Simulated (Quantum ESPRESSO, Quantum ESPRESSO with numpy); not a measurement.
## ZnSe (Stilleite): gap against imposed strain, fitted and tested on a withheld row

System: ZnSe (Stilleite), 1 Zn and 1 Se in the cell. From the study “ZnSe (Stilleite) under uniaxial strain along [100]”.

Method: DFT PBE, spin-orbit coupling, plane waves, PseudoDojo fully relativistic norm-conserving pseudopotentials, table fr-pbe-0.4-standard (Quantum ESPRESSO 7.5). Settings shared by all rows: cutoff 86 Ry, 6×6×6 k-mesh. Under compression the gap changes by -10 meV for each per cent of compression (line through 5 points, worst residual 1 meV). Under tension the gap changes by -31 meV for each per cent of tension (line through 5 points, worst residual 1 meV). Semilocal functionals usually give gaps that are too small, and light masses that are too light along with them.

Strain along [100] imposed, the two axes across it free; first free axis [010], second [001].

The table, with one value held back:

```tsv
imposed strain	gap (eV)
-0.03	0.9999
-0.02	1.0121
-0.01	1.0218
-0.005	1.0256
0	?
0.005	1.0150
0.01	1.0005
0.02	0.9696
0.03	0.9365
```

What gap should the row at imposed strain = 0 hold? Fit a suitable law to the other rows.

**Law.** Strain of this kind splits degenerate edges, and another branch bounds the gap on each side of zero, so two straight lines meet in a kink at x = 0, where x is the imposed strain. In symbols, E_g = c0 + c1 min(x, 0) + c2 max(x, 0), with gap in eV.

**Fit.** Least squares on 8 rows gives c0 = 1.03154, c1 = 1.02817 and c2 = -3.14607.

```tsv
imposed strain	computed	fit	computed − fit
-0.03	0.9999	1.00069	-0.00079
-0.02	1.0121	1.01098	0.00112
-0.01	1.0218	1.02126	0.00054
-0.005	1.0256	1.02640	-0.00080
0.005	1.0150	1.01581	-0.00081
0.01	1.0005	1.00008	0.00042
0.02	0.9696	0.96862	0.00098
0.03	0.9365	0.93716	-0.00066
```

The gap moves by -10.3 meV for each per cent of compression and by -31.5 meV for each per cent of tension.

**Prediction.** At imposed strain = 0 the law predicts 1.03154 eV. The computed value is 1.0296 eV, 0.00194 below the prediction (0.2 % of it). The row lies between fitted rows, so this is an interpolation. The miss is 2.4 times the rms residual of the fit, 0.00079.

Wall times in the study that this comes from, which may hold more runs than are used here (Quantum ESPRESSO's pw.x, PBE, spin-orbit, ZnSe, 2 atoms, cutoff 86 Ry), all on 4 MPI ranks of Arm Neoverse V2, shared host:

| run | k-mesh | dense mesh | runs | wall time |
| --- | --- | --- | --- | --- |
| SCF | 6×6×6 | – | 20 | 22 to 76 s each |
| cell relaxation | 6×6×6 | – | 1 | 2.2 min |
| states at fixed density | 12×12×12 | 12×12×12 | 1 | 67 s |
| bands at fixed density | – | – | 18 | 53 s to 1.7 min each |
| states at fixed density | 8×8×8 | 8×8×8 | 8 | 86 to 89 s each |

Each time is that of one step. Some steps read the files of earlier runs, which need not all be listed here.

[Launcher and loader lines and one remark on files are left out of these logs.]

[Logs are printed without paths, hosts, clocks, repeated set-up lines and the standing remarks that a program may print on its own settings, such as how far it seeks lower states.]

[Hosts, paths, dates, database ids (printed as entryN), source tags and the programs' standing remarks are cut or masked in the printed files.]
